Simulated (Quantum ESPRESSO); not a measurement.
# BN: the gap against the share of exact exchange, part 3 of 3

How does the gap of BN depend on the share of exact exchange in a hybrid functional?

Quantum ESPRESSO 7.5; DFT PBE, scalar-relativistic, plane waves, PseudoDojo norm-conserving pseudopotentials, table sr-pbe-0.4.1-standard (the session's first sound run).

So far. Step 7 (Hybrid run, α = 0.2): At α = 0.2 the gap is 5.543 eV, +259 meV from α = 0.15.

## Step 8: Hybrid run, α = 0.25

Level of this step: DFT HSE-type hybrid, scalar-relativistic, plane waves, PseudoDojo norm-conserving pseudopotentials, table sr-pbe-0.4.1-standard (Quantum ESPRESSO).

The geometry of step 7 again, with the exact exchange changed.

File scf.in:

```
&control
   calculation = 'scf'
   prefix = 'x'
   outdir = './tmp'
   pseudo_dir = './pseudo'
   tprnfor = .false.
   tstress = .false.
/
&system
   ibrav = 0
   nat = 2
   ntyp = 2
   ecutwfc = 84.0
   input_dft = 'hse'
   occupations = 'fixed'
   nbnd = 6
   nqx1 = 4
   nqx2 = 4
   nqx3 = 4
   ecutfock = 126
   exx_fraction = 0.25
/
&electrons
   conv_thr = 1.0d-08
   mixing_beta = 0.7
   electron_maxstep = 100
/
ATOMIC_SPECIES
 B      10.8100  B.upf
 N      14.0070  N.upf
CELL_PARAMETERS angstrom
     0.000000000    1.813001000    1.813001000
     1.813001000    0.000000000    1.813001000
     1.813001000    1.813001000    0.000000000
ATOMIC_POSITIONS crystal
 B      0.000000000   0.000000000   0.000000000
 N      0.250000000   0.250000000   0.250000000
K_POINTS automatic
 8 8 8 0 0 0
```

Command:

```sh
$ OMP_NUM_THREADS=1 mpirun -n 4 pw.x -nk 4 -in scf.in > scf.out
```

Output:

```text
[banner, memory and clock lines left out]
Program PWSCF v.7.5

     IMPORTANT: XC functional enforced from input :
     Exchange-correlation= HSE
                           (   1   4  12   4   0   0   0)
     EXX-fraction              =        0.25
     Any further DFT definition will be discarded
     Please, verify this is what you really want

     EXX fraction changed:   0.25
     Message from routine setup :
     BEWARE: nonlinear core correction is not consistent with hybrid XC
[...]
estimated scf accuracy    <          2.0E-09 Ry

     convergence has been achieved in   2 iterations

     Using ACE for calculation of exact exchange
     ACE projected onto     6 (nbndproj) and applied to     6 (nbnd) bands

!!   total energy              =     -26.52608049 Ry
     Harris-Foulkes estimate   =     -26.52608049 Ry
     est. exchange err (dexx)  =          1.8E-09 Ry
     - averaged Fock potential =       2.91371301 Ry
     + Fock energy (ACE)       =      -1.45686054 Ry

     EXX self-consistency reached

     XML data file, charge density, pseudopotentials, collected wavefunctions
```

Elapsed: 21 s, on 4 MPI ranks of Arm Neoverse V1, shared host; peak memory 0.32 GiB.

At α = 0.25 the gap is 5.804 eV, +261 meV from α = 0.2.

## Step 9: Hybrid run, α = 0.3

Against step 8, at the same geometry, the exact exchange changes.

scf.in: that of step 8 with these lines changed.

```diff
@@ -20,3 +20,3 @@
    ecutfock = 126
-   exx_fraction = 0.25
+   exx_fraction = 0.3
 /
```

Output:

```text
[banner, memory and clock lines left out]
Program PWSCF v.7.5

     IMPORTANT: XC functional enforced from input :
     Exchange-correlation= HSE
                           (   1   4  12   4   0   0   0)
     EXX-fraction              =        0.25
     Any further DFT definition will be discarded
     Please, verify this is what you really want

     EXX fraction changed:   0.30
     Message from routine setup :
     BEWARE: nonlinear core correction is not consistent with hybrid XC
[...]
estimated scf accuracy    <          3.7E-09 Ry

     convergence has been achieved in   1 iterations

     Using ACE for calculation of exact exchange
     ACE projected onto     6 (nbndproj) and applied to     6 (nbnd) bands

!!   total energy              =     -26.47086713 Ry
     Harris-Foulkes estimate   =     -26.47086713 Ry
     est. exchange err (dexx)  =          4.1E-09 Ry
     - averaged Fock potential =       3.49788943 Ry
     + Fock energy (ACE)       =      -1.74895450 Ry

     EXX self-consistency reached

     XML data file, charge density, pseudopotentials, collected wavefunctions
```

It took 21 s on 4 MPI ranks; peak memory 0.32 GiB.

At α = 0.3 the gap is 6.067 eV, +263 meV from α = 0.25.

## Step 10: Hybrid run, α = 0.35

Against step 9, at the same geometry, the exact exchange changes.

scf.in: that of step 9 with these lines changed.

```diff
@@ -20,3 +20,3 @@
    ecutfock = 126
-   exx_fraction = 0.3
+   exx_fraction = 0.35
 /
```

Output:

```text
[banner, memory and clock lines left out]
Program PWSCF v.7.5

     IMPORTANT: XC functional enforced from input :
     Exchange-correlation= HSE
                           (   1   4  12   4   0   0   0)
     EXX-fraction              =        0.25
     Any further DFT definition will be discarded
     Please, verify this is what you really want

     EXX fraction changed:   0.35
     Message from routine setup :
     BEWARE: nonlinear core correction is not consistent with hybrid XC
[...]
estimated scf accuracy    <          9.6E-09 Ry

     convergence has been achieved in   1 iterations

     Using ACE for calculation of exact exchange
     ACE projected onto     6 (nbndproj) and applied to     6 (nbnd) bands

!!   total energy              =     -26.41587420 Ry
     Harris-Foulkes estimate   =     -26.41587420 Ry
     est. exchange err (dexx)  =          9.8E-09 Ry
     - averaged Fock potential =       4.08248653 Ry
     + Fock energy (ACE)       =      -2.04126187 Ry

     EXX self-consistency reached

     XML data file, charge density, pseudopotentials, collected wavefunctions
```

Run time: 21 s. Hardware: 4 MPI ranks; peak memory 0.32 GiB.

At α = 0.35 the gap is 6.332 eV, +265 meV from α = 0.3.

## Step 11: Hybrid run, α = 0.4

The geometry of step 10 again, with the exact exchange changed.

scf.in: that of step 10 with these lines changed.

```diff
@@ -20,3 +20,3 @@
    ecutfock = 126
-   exx_fraction = 0.35
+   exx_fraction = 0.4
 /
```

Output:

```text
[banner, memory and clock lines left out]
Program PWSCF v.7.5

     IMPORTANT: XC functional enforced from input :
     Exchange-correlation= HSE
                           (   1   4  12   4   0   0   0)
     EXX-fraction              =        0.25
     Any further DFT definition will be discarded
     Please, verify this is what you really want

     EXX fraction changed:   0.40
     Message from routine setup :
     BEWARE: nonlinear core correction is not consistent with hybrid XC
[...]
estimated scf accuracy    <          6.0E-09 Ry

     convergence has been achieved in   1 iterations

     Using ACE for calculation of exact exchange
     ACE projected onto     6 (nbndproj) and applied to     6 (nbnd) bands

!!   total energy              =     -26.36109792 Ry
     Harris-Foulkes estimate   =     -26.36109792 Ry
     est. exchange err (dexx)  =          2.9E-09 Ry
     - averaged Fock potential =       4.66753244 Ry
     + Fock energy (ACE)       =      -2.33378127 Ry

     EXX self-consistency reached

     XML data file, charge density, pseudopotentials, collected wavefunctions
```

It took 24 s on 4 MPI ranks; peak memory 0.32 GiB; 97 s of CPU time.

At α = 0.4 the gap is 6.599 eV, +267 meV from α = 0.35.

## Step 12: Hybrid run, α = 0.45

The geometry of step 11 again, with the exact exchange changed.

scf.in: that of step 11 with these lines changed.

```diff
@@ -20,3 +20,3 @@
    ecutfock = 126
-   exx_fraction = 0.4
+   exx_fraction = 0.45
 /
```

Output:

```text
[banner, memory and clock lines left out]
Program PWSCF v.7.5

     IMPORTANT: XC functional enforced from input :
     Exchange-correlation= HSE
                           (   1   4  12   4   0   0   0)
     EXX-fraction              =        0.25
     Any further DFT definition will be discarded
     Please, verify this is what you really want

     EXX fraction changed:   0.45
     Message from routine setup :
     BEWARE: nonlinear core correction is not consistent with hybrid XC
[...]
estimated scf accuracy    <          1.8E-09 Ry

     convergence has been achieved in   2 iterations

     Using ACE for calculation of exact exchange
     ACE projected onto     6 (nbndproj) and applied to     6 (nbnd) bands

!!   total energy              =     -26.30653460 Ry
     Harris-Foulkes estimate   =     -26.30653460 Ry
     est. exchange err (dexx)  =          4.3E-09 Ry
     - averaged Fock potential =       5.25295200 Ry
     + Fock energy (ACE)       =      -2.62648477 Ry

     EXX self-consistency reached

     XML data file, charge density, pseudopotentials, collected wavefunctions
```

The job ended after 24 s (4 MPI ranks; peak memory 0.32 GiB; 97 s of CPU time).

At α = 0.45 the gap is 6.868 eV, +269 meV from α = 0.4.

## Step 13: What came out

```
α = 0.01 : gap 4.573 eV
α = 0.05 : gap 4.774 eV
α = 0.1  : gap 5.028 eV
α = 0.15 : gap 5.284 eV
α = 0.2  : gap 5.543 eV
α = 0.25 : gap 5.804 eV
α = 0.3  : gap 6.067 eV
α = 0.35 : gap 6.332 eV
α = 0.4  : gap 6.599 eV
α = 0.45 : gap 6.868 eV
```

**Reading.** The gap grows almost linearly with the share α of exact exchange: E_g = 4.51 eV + 5.22 eV · α, with a largest miss of 12 meV. The exchange is screened beyond 1/ω with ω = 0.106 per bohr, so only its short-range part is mixed in. The gap is read on the 8×8×8 mesh, with exchange summed on 4×4×4 points; an extremum off the mesh would lower it, and a coarse exchange sum shifts gap and slope. Total energies of these runs are not comparable with the semilocal one. The pseudopotentials and their core corrections were made with PBE.

[Launcher and loader lines and one remark on files are left out of these logs.]

[Logs are printed without paths, hosts, clocks, repeated set-up lines and the standing remarks that a program may print on its own settings, such as how far it seeks lower states.]

[Hosts, paths, dates, database ids (printed as entryN), source tags and the programs' standing remarks are cut or masked in the printed files.]
